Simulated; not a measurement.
# CdSe (P6_3mc): Cd_Se, q = +1

One charge state (+1) of a antisite in CdSe (P6_3mc), run in a cell of 72 host atoms with 1 Se taken out and 1 Cd put in.

Program: an electronic-structure code. Level of theory: plane-wave PAW DFT, r2SCAN; relaxation and single points of a defect supercell at fixed charge in a uniform background. Results are calculated unless marked as measured.

### 1. The starting structure

The cell holds 72 atoms: 37 Cd and 35 Se. Cell: a = 13.023 Å, b = 13.023 Å, c = 14.159 Å, α = 90.0°, β = 90.0°, γ = 120.0°. It derives from CdSe (space group P6_3mc). Nearest the centre at fractional (0.556, 0.444, 0.438): Cd36 at 0.00 Å, Cd29 at 2.66 Å, Cd61 at 2.66 Å, Cd37 at 2.66 Å, Cd34 at 2.66 Å, Se31 at 4.34 Å, Se63 at 4.34 Å, Se27 at 4.34 Å. The cell carries charge +1.

As a file:

```xyz
72
Lattice="13.0227 0.0000 0.0000 -6.5113 11.2780 0.0000 0.0000 0.0000 14.1593" Properties=species:S:1:pos:R:3 pbc="T T T"
Cd    0.0000    2.5062    0.0004
Cd    2.1704    1.2531    3.5402
Se    0.0000    2.5062    2.6615
Se    2.1704    1.2531    6.2014
Cd    0.0000    2.5062    7.0801
Cd    2.1704    1.2531   10.6199
Se    0.0000    2.5062    9.7412
Se    2.1704    1.2531   13.2810
Cd   -2.1704    6.2655    0.0004
Cd    0.0000    5.0124    3.5402
Se   -2.1704    6.2655    2.6615
Se    0.0000    5.0124    6.2014
Cd   -2.1704    6.2655    7.0801
Cd    0.0000    5.0124   10.6199
Se   -2.1704    6.2655    9.7412
Se    0.0000    5.0124   13.2810
Cd   -4.3409   10.0249    0.0004
Cd   -2.1704    8.7718    3.5402
Se   -4.3409   10.0249    2.6615
Se   -2.1704    8.7718    6.2014
Cd   -4.3409   10.0249    7.0801
Cd   -2.1704    8.7718   10.6199
Se   -4.3409   10.0249    9.7412
Se   -2.1704    8.7718   13.2810
Cd    4.3409    2.5062    0.0004
Cd    6.5113    1.2531    3.5402
Se    4.3409    2.5062    2.6615
Se    6.5113    1.2531    6.2014
Cd    4.3409    2.5062    7.0801
Cd    6.5113    1.2531   10.6199
Se    4.3409    2.5062    9.7412
Se    6.5113    1.2531   13.2810
Cd    2.1704    6.2655    0.0004
Cd    4.3409    5.0124    3.5402
Se    2.1704    6.2655    2.6615
Cd    4.3409    5.0124    6.2014
Cd    2.1704    6.2655    7.0801
Cd    4.3409    5.0124   10.6199
Se    2.1704    6.2655    9.7412
Se    4.3409    5.0124   13.2810
Cd    0.0000   10.0249    0.0004
Cd    2.1704    8.7718    3.5402
Se    0.0000   10.0249    2.6615
Se    2.1704    8.7718    6.2014
Cd    0.0000   10.0249    7.0801
Cd    2.1704    8.7718   10.6199
Se    0.0000   10.0249    9.7412
Se    2.1704    8.7718   13.2810
Cd    8.6818    2.5062    0.0004
Cd   10.8522    1.2531    3.5402
Se    8.6818    2.5062    2.6615
Se   10.8522    1.2531    6.2014
Cd    8.6818    2.5062    7.0801
Cd   10.8522    1.2531   10.6199
Se    8.6818    2.5062    9.7412
Se   10.8522    1.2531   13.2810
Cd    6.5113    6.2655    0.0004
Cd    8.6818    5.0124    3.5402
Se    6.5113    6.2655    2.6615
Se    8.6818    5.0124    6.2014
Cd    6.5113    6.2655    7.0801
Cd    8.6818    5.0124   10.6199
Se    6.5113    6.2655    9.7412
Se    8.6818    5.0124   13.2810
Cd    4.3409   10.0249    0.0004
Cd    6.5113    8.7718    3.5402
Se    4.3409   10.0249    2.6615
Se    6.5113    8.7718    6.2014
Cd    4.3409   10.0249    7.0801
Cd    6.5113    8.7718   10.6199
Se    4.3409   10.0249    9.7412
Se    6.5113    8.7718   13.2810
```

Screening for the image-charge correction: ε∞ = (8.02, 8.02, 8.09), ε0 = (11.43, 11.43, 12.09), computed on the host (DFPT, PBEsol, on the r2SCAN cell), and a cell off the functional's own equilibrium shifts the ionic part.

The cell's shortest repeat is 13.0 Å.

The run is spin-polarised, with the moment locked to 1 μB.

### 2. Relaxation, r2SCAN

Each atom starts 0.05 Å or so off its site in a random direction: a symmetric start keeps its symmetry, and would miss off-centre moves and Jahn–Teller distortions. Forces are taken at one point at (¼, ¼, ¼). The cell holds 1 electron fewer than the neutral one, with a uniform background that keeps it neutral on the whole. The electron count is odd, so at least one spin is unpaired; this run locks the moment at 1 μB.

Contents of qp1_M1.relax/input.yaml:

```yaml
crystal:
  lattice:
    - [4.34089839, 0.0, 0.0]
    - [-2.17044919, 3.75932828, 0.0]
    - [0.0, 0.0, 7.07966347]
  atoms:
    - { symbol: Cd, position: [0.33333333, 0.66666667, 5.722e-05] }
    - { symbol: Cd, position: [0.66666667, 0.33333333, 0.50005722] }
    - { symbol: Se, position: [0.33333333, 0.66666667, 0.37594278] }
    - { symbol: Se, position: [0.66666667, 0.33333333, 0.87594278] }
  supercell: [3, 3, 2]
  defects: [{ substitution: { at: 35, symbol: Cd } }]
total_charge: 1
basis:
  ecutwfc: 500
  xc_grid: 2
hamiltonian:
  xc: r2scan
  pseudopotentials: { kind: paw, paw: { folder: soft_1 } }
kpoints:
  mp_grid: { grid: [1, 1, 1], shift: [0.25, 0.25, 0.25] }
magnetization:
  spin_polarized: true
  initial_magnetization: 1
  spin_locking: { lock_magnetization: hard }
scf:
  occupations: { method: fixed }
  max_iter: 100
output:
  forces: true
  charged_corrections:
    epsilon: [8.02, 8.02, 8.09]
    static_epsilon: [11.43, 11.43, 12.09]
relax:
  f_tol: 0.02
  max_steps: 80
  random_displacement: { amplitude: 0.05, seed: 307 }
checkpoint:
  write: "../qp1_M1.relax.run"
  compress: false
  write_wavefunctions: true
  write_every: 100000
```

Command:

```bash
$ dft run input.yaml --threads 32 --pin off --max-ram 56524MiB --backend cuda --events-out ev --progress --plain --runs-dir out --max-vram 78GiB
```

The log of the run:

```text
Warning: This run holds its total moment fixed (magnetization.spin_locking.lock_magnetization: hard) and mixes its density by anderson or broyden (scf.mixing.algorithm, typed or taken by auto). Slabs  [...]
Engine: dft, aarch64-unknown-linux-gnu
[...]
Pseudopotential: Cd, paw, valence charge 20, recommended cutoff 500 eV (meta_gga), soft_1/Cd.paw
Pseudopotential: Se, paw, valence charge 16, recommended cutoff 500 eV (meta_gga), soft_1/Se.paw
Functional definition: r2SCAN
[...]
Crystal: 72 atoms, lattice volume = 2079.577 Å³
Basis set: ecut = 500 eV, 52785 PW (Γ), exchange–correlation on 192×192×216 points (8 copies of the dense FFT grid, shifted against one another)
Bands: 780, of which v1, the nominal top of the filled ones, is band 650 counted from 1 (649 counted from 0)
[...]
spin=Collinear: Resta preconditioning applied to the charge; magnetization (m = ρ↑ − ρ↓) channel mixes plain (no charge-response kernel on spin).
SCF iter   2: F=—  HF=-497722.321387 eV  |F-HF|=—  |Δ(HF+E_count)|=    1.51e1  Δρ=1.55e-2 (↑1.55e-2 ↓1.55e-2)  dr2=1.76e1  dr2_τ=1.76e-1  dr2_m=1.77e-2  M=1.000 μB ∫|m|=1.169 μB  β_m=1.20  ethr=3.10e- [...]
[...]
SCF iter  13: F=-497718.605079 eV  HF=-497718.605079 eV  |F-HF|=2.17e-7  |Δ(HF+E_count)|=   3.43e-6  Δρ=7.04e-6 (↑7.04e-6 ↓6.86e-6)  dr2=3.98e-6  dr2_τ=1.85e-8  dr2_m=5.90e-8  M=1.000 μB ∫|m|=1.112 μB [...]
SCF 1 converged in 13 iterations: F = -497718.605079 eV  dr2 = 3.98e-6
[...]
relax step   1: F+E_penalty+E_count = -497718.60507894 eV  Δ(F+E_penalty+E_count) = +0.000e0 eV  max|allowed force component| = 1.787e0 eV/Å  Δτ_max = 0.0000 Å  (13 SCF iters, dr2 threshold 1.00e-5 eV [...]
[...]
relax step   9: F+E_penalty+E_count = -497720.00470250 eV  Δ(F+E_penalty+E_count) = -5.186e-4 eV  max|allowed force component| = 8.477e-3 eV/Å  Δτ_max = 0.0248 Å  (10 SCF iters, accepted)
[...]
SCF converged after 2 iterations
[...]
```

It took 32 s on 1 × NVIDIA GB200 with 32 threads of Arm Neoverse V2, shared host; peak memory 6.6 GiB; 87 s of CPU time.

The steps of the relaxation:

| step | energy less that of the first step (eV) | largest force component (eV/Å) |
| --- | --- | --- |
| 1 | 0.0000 | 1.7866 |
| 2 | -1.1798 | 0.5134 |
| 3 | -1.3589 | 0.1290 |
| 4 | -1.3861 | 0.0642 |
| 5 | -1.3865 | 0.1600 |
| 6 | -1.3977 | 0.0266 |
| 7 | -1.3984 | 0.0263 |
| 8 | -1.3991 | 0.0203 |
| 9 | -1.3996 | 0.0085 |

The atoms that moved most (Å, from the sites as typed, ahead of the random displacement, the mean shift of all atoms taken out):

| atom | dx | dy | dz | length |
| --- | --- | --- | --- | --- |
| Cd34 | 0.041 | -0.044 | -0.561 | 0.565 |
| Cd37 | -0.365 | 0.221 | 0.180 | 0.463 |
| Cd61 | 0.031 | 0.224 | 0.008 | 0.226 |
| Cd29 | -0.165 | -0.146 | -0.019 | 0.221 |
| Se4 | -0.126 | -0.097 | -0.026 | 0.161 |
| Se68 | 0.020 | 0.157 | -0.025 | 0.160 |
| Cd38 | 0.082 | -0.044 | 0.034 | 0.099 |
| Se27 | 0.000 | -0.097 | -0.006 | 0.097 |

The largest force component ends at 0.0085 eV/Å, within the tolerance of 0.02 eV/Å. The energy fell by 1.40 eV, counted from the randomly displaced start.

Neighbours of Cd36 at the end:

| atom | distance (Å) |
| --- | --- |
| Cd61 | 2.799 |
| Cd29 | 2.803 |
| Cd37 | 3.104 |
| Cd34 | 3.222 |
| Se60 | 4.296 |
| Se28 | 4.311 |
| Se35 | 4.324 |
| Se12 | 4.340 |
| Se31 | 4.342 |
| Se44 | 4.342 |
| Se39 | 4.362 |
| Se63 | 4.362 |
| Se59 | 4.375 |

### 3. Levels and charges at this geometry

Defect states can disperse in a cell of this size, so the energy is taken again at a 2×2×2 shifted mesh, on the relaxed structure. This run also reports how far each state near the gap is spread, and the spin density at the nuclei.

The sampling is now a 2×2×2 shifted mesh.

Contents of qp1_M1.point/input.yaml:

```yaml
crystal:
  checkpoint: "../qp1_M1.relax.run"
  host: checkpoint
total_charge: 1
basis:
  ecutwfc: 500
  xc_grid: 2
hamiltonian:
  xc: r2scan
  pseudopotentials: { kind: paw, paw: { folder: soft_1 } }
kpoints:
  mp_grid: { grid: [2, 2, 2], shift: [0.5, 0.5, 0.5] }
magnetization:
  spin_polarized: true
  initial_magnetization: 1
  spin_locking: { lock_magnetization: hard }
scf:
  occupations: { method: fermi_dirac, width: 0.01 }
  max_iter: 100
output:
  forces: true
  eigenvalues: true
  charged_corrections:
    epsilon: [8.02, 8.02, 8.09]
    static_epsilon: [11.43, 11.43, 12.09]
    defect_position: [0.555556, 0.444444, 0.437971]
  eigenstates: { localisation: true }
  populations: true
  efg: {}
checkpoint:
  read: "../qp1_M1.relax.run"
  write: "../qp1_M1.point.run"
  compress: false
  write_wavefunctions: false
  write_every: 100000
```

The log of the run:

```text
[...]
crystal.checkpoint: the structure is that of <dir>, a `relax` run, at its step 9: its result, under r2scan at a charge of 1 e; 72 atoms read, 0 with a starting moment; crystal.structure_sha256 for thi [...]
Cd: output.efg is read without spin–orbit coupling, which moves field gradients at and beside such atoms by some per cent and up to a factor of two; PAW files take it under magnetization.noncollinear  [...]
[...]
Crystal: 72 atoms, lattice volume = 2079.577 Å³
Basis set: ecut = 500 eV, 52785 PW (Γ), exchange–correlation on 192×192×216 points (8 copies of the dense FFT grid, shifted against one another)
[...]
k-points: 4 of 8 (time reversal used)
[...]
SCF iter   1: F=—  HF=-497719.001528 eV  |F-HF|=—  |Δ(HF+E_count)|=         —  Δρ=4.35e-4 (↑4.35e-4 ↓4.02e-4)  dr2=1.62e-2  dr2_τ=7.07e-5  dr2_m=5.21e-4  M=1.000 μB ∫|m|=1.121 μB  β_m=1.20  ethr=1.31e [...]
[...]
SCF 1 converged in 11 iterations: F = -497719.024337 eV  dr2 = 1.73e-8
[...]
SCF converged after 11 iterations
[...]
--- Löwdin populations: 72 sites ---
[...]
spilling = 0.005152 (of n_electrons = 1299.000000)
[...]
```

Wall time 25 s (1 × NVIDIA GB200 with 32 threads); peak memory 8.7 GiB.

Under r2SCAN at a 2×2×2 shifted mesh the largest force component on this structure is 0.05 eV/Å.

From eigenstates.tsv, first k-point; energies on the run's zero. The participation number counts the atoms that a state is spread over, of 72; bands count from 0.

| spin | band | energy (eV) | occupation | participation | largest share on | share |
| --- | --- | --- | --- | --- | --- | --- |
| down | 643 | 6.181 | 1.00 | 44.2 | Se71 | 0.05 |
| down | 644 | 6.245 | 1.00 | 46.7 | Se48 | 0.04 |
| down | 645 | 6.262 | 1.00 | 44.1 | Se32 | 0.04 |
| down | 646 | 6.283 | 1.00 | 42.0 | Se55 | 0.04 |
| down | 647 | 6.420 | 1.00 | 44.6 | Se19 | 0.04 |
| down | 648 | 6.460 | 1.00 | 44.6 | Se55 | 0.04 |
| down | 649 | 8.482 | 0.00 | 10.8 | Cd36 | 0.20 |
| down | 650 | 8.829 | 0.00 | 10.5 | Cd36 | 0.23 |
| down | 651 | 8.869 | 0.00 | 12.2 | Cd36 | 0.23 |
| down | 652 | 9.206 | 0.00 | 48.9 | Cd36 | 0.07 |
| down | 653 | 9.669 | 0.00 | 56.6 | Cd38 | 0.04 |
| up | 644 | 6.235 | 1.00 | 45.7 | Se48 | 0.05 |
| up | 645 | 6.254 | 1.00 | 42.9 | Se64 | 0.05 |
| up | 646 | 6.278 | 1.00 | 41.7 | Se55 | 0.04 |
| up | 647 | 6.413 | 1.00 | 44.5 | Se19 | 0.04 |
| up | 648 | 6.455 | 1.00 | 43.9 | Se24 | 0.04 |
| up | 649 | 7.888 | 1.00 | 7.8 | Cd36 | 0.25 |
| up | 650 | 8.741 | 0.00 | 9.7 | Cd36 | 0.25 |
| up | 651 | 8.785 | 0.00 | 10.8 | Cd36 | 0.23 |
| up | 652 | 9.151 | 0.00 | 59.8 | Cd36 | 0.05 |
| up | 653 | 9.651 | 0.00 | 55.3 | Cd38 | 0.05 |
| up | 654 | 9.704 | 0.00 | 60.9 | Cd18 | 0.03 |

Under r2SCAN at the first k-point of a 2×2×2 shifted mesh, the highest filled state is spin up, spread over 8 of 72 atoms, and the lowest empty one, 0.59 eV above it, is spin down, spread over 11 of 72 atoms.

The largest moments in the atoms' spheres: Cd36 0.08, Cd61 0.06, Cd29 0.06, Se68 0.04, Se4 0.04, Se63 0.02 μB.

Isotropic hyperfine couplings from the contact spin densities (Fermi contact term with core polarisation, no dipolar part), the largest:

| atom | isotope | distance from the centre (Å) | contact spin density (e/Å³) | A (MHz) |
| --- | --- | --- | --- | --- |
| Cd61 | 111Cd | 2.79 | 11.4 | -1606.4 |
| Cd29 | 111Cd | 2.80 | 11.0 | -1551.2 |
| Cd36 | 111Cd | 0.02 | -2.24 | 315.8 |
| Se68 | 77Se | 4.48 | 1.34 | 170.6 |
| Se4 | 77Se | 4.49 | 1.33 | 168.3 |
| Cd21 | 111Cd | 6.70 | 0.907 | -128.0 |
| Se63 | 77Se | 4.36 | 0.718 | 91.2 |
| Se28 | 77Se | 4.30 | 0.678 | 86.1 |
| Se60 | 77Se | 4.28 | 0.657 | 83.3 |
| Se31 | 77Se | 4.34 | 0.627 | 79.6 |

From the caveats of place-levels on the r2SCAN run of this state at a 2×2×2 shifted mesh, each cut to its opening words:

- charge +1 (1 μB): it parts from the run at its places by a charge that spreads by about 4.4 Å along one vector (2.5 Å or more is wide), by its potential at epsilon [8.02, 8.02, [...]
- charge +1 (1 μB): flagged: stability check not made

### 4. What came out

```
charge                                                                 : +1
total moment                                                           : 1.00 μB, locked in the input
energy gained in the first finished relaxation of this state as set up : 1.40 eV, from the randomly displaced start
largest displacement from the ideal sites                              : 0.56 Å
neighbours of Cd36                                                     : Cd 2.80, Cd 2.80, Cd 3.10, Cd 3.22, Se 4.30, Se 4.31, Se 4.32, Se 4.34, Se 4.34, Se 4.34, Se 4.36, Se 4.36 Å
move of Cd36 off its site                                              : 0.02 Å
highest filled state at the first k-point                              : spin up, spread over 8 of 72 atoms
lowest empty state at the first k-point                                : 0.59 eV above it, spin down, spread over 11 of 72 atoms
largest contact hyperfine coupling                                     : -1606 MHz (111Cd, Cd61)
```

What this shows: At charge +1 the cell relaxes by 1.40 eV from its start (a figure that depends in part on that start) in its first finished relaxation; after the last one (r2SCAN) atoms stand up to 0.56 Å from the ideal sites; at the first k-point the highest filled state is spread over 8 of 72 atoms and the lowest empty one lies 0.59 eV above it. place-levels (r2SCAN) holds charge +1 at 1 μB, and puts (+2/+1) at 1.24 eV (no change of the lowest state) and (+1/0) at 1.13 eV (no change of the lowest state) above the valence top, with a gap of 1.10 eV. The energy fell by 1.400 eV from the randomly displaced start; against the sites as typed, Cd34 ends farthest off, by 0.56 Å, once the mean shift is taken out. Against a neutral run at the same places, place-levels reads the difference in charge as wide (4.39 Å where it is widest against the cell, wide from 2.45 Å); the carrier so read can be that of either run. What this leaves open: r2SCAN makes the gap too small and tends to spread out bound carriers; spin–orbit coupling, which can matter with heavy atoms, is left out.

[Logs are printed without paths, hosts, clocks, repeated set-up lines and the standing remarks that a program may print on its own settings, such as how far it seeks lower states.]

[Hosts, paths, dates, database ids (printed as entryN), source tags and the programs' standing remarks are cut or masked in the printed files.]

[A defect's name tells the site on which it was built; relaxed atoms can leave that site.]

[For some hosts the program warned that the k-mesh of the response run may be too coarse for force constants and the static dielectric constant; such warnings are not shown here.]
